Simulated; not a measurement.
# Static dielectric constant and longitudinal phonon frequencies of ordered Zn₂SeS along the c axis

I want to check by hand what a phonon calculation says about Zn₂SeS in an electric field along c. The static constant sets how strongly a slow charge is screened. The longitudinal frequencies mark the upper edges of the infrared reflection bands and are the ones that scatter carriers through their field. With two polar modes on this axis, I also want to know whether each may be treated as if the other were absent.

The crystal is a hypothetical ordered compound, space group P-4m2, and need not be the stable polymorph. Starting structures of one or more of the runs came from the Materials Project. All material inputs are computed.

| quantity | symbol | value | unit | origin |
| --- | --- | --- | --- | --- |
| volume of the primitive cell | Ω | 81.406 | Å³ | computed [1] |
| electronic dielectric constant along this axis | ε_∞ | 6.705 | – | computed [1] |
| transverse frequency of polar mode 1 | ω_1 | 218.8 | cm⁻¹ | computed [1] |
| oscillator strength of mode 1, the squared mode charge (Σ Z* e/√M)² | S_1 | 0.1234 | e²/u | computed [1] |
| transverse frequency of polar mode 2 | ω_2 | 293.2 | cm⁻¹ | computed [1] |
| oscillator strength of mode 2, the squared mode charge (Σ Z* e/√M)² | S_2 | 0.1681 | e²/u | computed [1] |

[1] Computed: unnamed code, DFT PBEsol+D4, scalar-relativistic, plane waves, PAW.

Constants: e = 1.6022×10⁻¹⁹ C; u = 1.6605×10⁻²⁷ kg; e^2/4πε_0 = 14.4 eV Å; c = 2.9979×10⁸ m/s.

The runs behind the computed values (settings):

| task | program | k mesh | cutoff | occupations | volume an atom (Å³) | gap on the mesh (eV) |
| --- | --- | --- | --- | --- | --- | --- |
| phonons by linear response | unnamed code | 8×8×6 | 420 eV | fixed | 20.351 | 1.62 |

## From the equation of motion to ε(ω)

I take the ions as harmonic and undamped, and hold the cell fixed. For a mass-weighted mode coordinate Q_j in a macroscopic field E along c,

Q̈_j = −ω_j² Q_j + p_j E, with p_j = Σ Z* e/√M,

where the sum runs over the atoms, weighted by the mode's displacement pattern. For a field oscillating at ω, Q̈_j = −ω²Q_j, so

Q_j = p_j E/(ω_j² − ω²).

The electrons follow at once, because phonon energies lie far below the gap; their response is the constant ε∞. With Ω the cell volume, the polarisation is

P = ε₀(ε∞ − 1)E + Σ p_j Q_j/Ω.

Putting this into D = ε₀E + P = ε₀ε(ω)E gives

ε(ω) = ε∞ + Σ Ω_j²/(ω_j² − ω²), Ω_j² = p_j²/(ε₀Ω) = S_j e²/(ε₀Ωu).

Here S_j is the tabulated number in units of e²/u. Ω_j with an index is an ionic plasma frequency, not a volume.

To work in wavenumbers I divide squared angular frequencies by (2πc)². The factor for S in e²/u and Ω in Å³ is

K = e²/(ε₀ u Å³ (2πc)²)

K = 4π × 14.4 × 1.6022×10⁻¹⁹ / (1.6605×10⁻²⁷ × 10⁻²⁰) / (2π × 2.9979×10⁸ × 100)²

K = 4.9210×10⁷ cm⁻² Å³ u/e².

The factor 1.6022×10⁻¹⁹ turns eV into J, 10⁻²⁰ turns Å² into m², and 100 turns m/s into cm/s. Then

Ω₁² = K S₁/Ω = 4.9210×10⁷ × 0.1234/81.406 = 74600 cm⁻²

Ω₂² = K S₂/Ω = 4.9210×10⁷ × 0.1681/81.406 = 1.016×10⁵ cm⁻².

## The static constant

At ω = 0,

ε(0) = ε∞ + Ω₁²/ω₁² + Ω₂²/ω₂²

ε(0) = 6.705 + 74600/218.8² + 1.016×10⁵/293.2²

ε(0) = 6.705 + 1.558 + 1.182 = 9.445.

Mode 2 has the larger strength, but mode 1 contributes more because it is softer.

## One mode alone

A longitudinal wave along c has D = 0 with E ≠ 0, so its frequency is a zero of ε(ω). If I keep only one pole, ε∞ + Ω_j²/(ω_j² − ω_L²) = 0, hence

ω_L² = ω_j² + Ω_j²/ε∞.

For the stronger mode,

ω_L2(alone) = √(293.2² + 1.016×10⁵/6.705) = 318.0 cm⁻¹.

To see what this drops, I set D = 0 in the polarisation, solve for E and put it back into the equation of motion:

Q̈_i = −ω_i² Q_i − Σ_j (Ω_iΩ_j/ε∞) Q_j.

The isolated formula keeps the diagonal terms. The off-diagonal term says that each mode feels the field made by the other. It pushes the two squared frequencies apart, so the upper estimate must be too low and the lower one too high. The coupling Ω₁Ω₂/ε∞ is about a third of ω₂² − ω₁², so I expect a visible correction but no breakdown.

## Both modes in one field

With x = ω², I multiply ε = 0 by (ω₁² − x)(ω₂² − x)/ε∞:

(ω₁² − x)(ω₂² − x) + (Ω₁²/ε∞)(ω₂² − x) + (Ω₂²/ε∞)(ω₁² − x) = 0.

This is x² − σx + Π = 0. The sum of the roots is

σ = ω₁² + ω₂² + (Ω₁² + Ω₂²)/ε∞

σ = 218.8² + 293.2² + (74600 + 1.016×10⁵)/6.705 = 1.6012×10⁵ cm⁻².

The product of the roots, listed as π in the table of results, is

Π = ω₁²ω₂² + (Ω₁²ω₂² + Ω₂²ω₁²)/ε∞ = ω₁²ω₂² ε(0)/ε∞

Π = 218.8² × 293.2² × 9.445/6.705 = 5.7973×10⁹ cm⁻⁴.

The second form is the generalised Lyddane-Sachs-Teller relation. The square root in the solution is

√(σ² − 4Π) = √(2.449×10⁹) = 49490 cm⁻²,

and the zeros are

ω_L1 = √[(1.6012×10⁵ − 49490)/2] = 235.2 cm⁻¹

ω_L2 = √[(1.6012×10⁵ + 49490)/2] = 323.7 cm⁻¹.

Between the poles ε rises from −∞ to +∞, so one zero must lie there; the other lies above ω₂. Both are where they should be. Putting the rounded roots back gives

ε∞(ω_L1/ω₁ × ω_L2/ω₂)² = 6.705 × (235.2/218.8 × 323.7/293.2)² = 9.444,

which is ε(0) within rounding.

The isolated squares also add up to σ, so the lower mode's error in ω² is equal and opposite to the upper one's, roughly 3700 cm⁻². At the lower frequency that makes mode 1 alone about 8 cm⁻¹ too high.

| step | symbol | value | unit |
| --- | --- | --- | --- |
| factor from strength over volume to squared wavenumber | K | 4.9210×10⁷ | cm⁻² Å³ u/e² |
| squared ionic plasma frequency of mode 1 | Ω_1^2 | 74600 | cm⁻² |
| squared ionic plasma frequency of mode 2 | Ω_2^2 | 1.016×10⁵ | cm⁻² |
| static dielectric constant | ε(0) | 9.445 | – |
| longitudinal frequency of the strongest mode (2) taken alone | ω_L2^alone | 318.0 | cm⁻¹ |
| sum of the squared roots | σ | 1.6012×10⁵ | cm⁻² |
| product of the squared roots | π | 5.7973×10⁹ | cm⁻⁴ |
| lower zero of ε(ω) | ω_L1 | 235.2 | cm⁻¹ |
| upper zero of ε(ω) | ω_L2 | 323.7 | cm⁻¹ |
| check: generalised Lyddane-Sachs-Teller product times ε∞ | ε_∞prod(ω_L/ω)^2 | 9.444 | – |

| quantity | estimate | reference | unit | estimate less reference |
| --- | --- | --- | --- | --- |
| strongest mode taken alone, against the diagonalisation of the dynamical matrix with the macroscopic field (longitudinal mode next above it) | 318.0 | 323.8 (a) | cm⁻¹ | −5.8 (−1.8 %) |
| highest zero of ε(ω), against the diagonalisation of the dynamical matrix with the macroscopic field | 323.7 | 323.8 (a) | cm⁻¹ | −0.10 (−0.0 %) |
| static dielectric constant, against the relaxed-ion tensor of the same run | 9.445 | 9.445 (a) | – | 0 (+0.0 %) |

(a) Full calculation, as in [1].

## What the comparison tells me

The reference is the same computed crystal, with the dynamical matrix diagonalised including the macroscopic field. The agreement of the upper zero and of ε(0) therefore checks my units and bookkeeping, not the material.

The isolated estimate misses by −5.8 cm⁻¹. The cause is shown: restoring the shared field removes the miss. As a frequency error of 1.8 % it looks harmless, but it is about a fifth of the splitting between ω₂ and ω_L2. For mode 1 the error is about half the splitting. ε is negative from 218.8 to 235.2 cm⁻¹ and from 293.2 to 323.7 cm⁻¹, so treating the modes separately would make the lower reflection band much too wide. Damping would round the edges of both bands.

A static measurement on a free crystal would also include piezoelectric strain: this symmetry lets a field along c stretch a and shrink b. That adds a positive term to ε(0), which the fixed cell excludes.

## Which input limits the accuracy

For ε(0) it is ε∞, which supplies about 70 % of the total and enters with derivative one. Semilocal functionals tend to put ε∞ too high. If it were 10 % above the true value, ε(0) would be too high by about 0.6 at fixed ionic terms. The run also warned about the mesh resolution of its field response, but its own estimate of the uncertainty in ε∞ is only about 0.03. By contrast, a 3 % error in ω₁ changes ε(0) by only about 0.1, through 1/ω₁².

For the longitudinal frequencies I differentiate the condition ε(ω_L) = 0 at fixed strengths:

dω_L² = (Σ g_j dω_j² − dε∞)/Σ g_j, g_j = Ω_j²/(ω_L² − ω_j²)².

At the upper zero, g₂ is about twelve times g₁, so ω_L2 follows ω₂ closely: a 2 % error in ω₂ moves it by about 5 cm⁻¹. Lowering ε∞ by 10 % raises it by about 3 cm⁻¹. Here the transverse frequency matters as much as the electronic constant.

Wall times in the study that this comes from, which may hold more runs than are used here (PBEsol+D4, Zn2SeS, 4 atoms, k-mesh 8×8×6, cutoff 420 eV), all on 2 threads of AMD EPYC 9R45 (Zen 5), shared host:

| run | runs | wall time |
| --- | --- | --- |
| cell relaxation | 2 | 5.5 to 13 s each |
| DFPT phonons | 1 | 1.9 min |
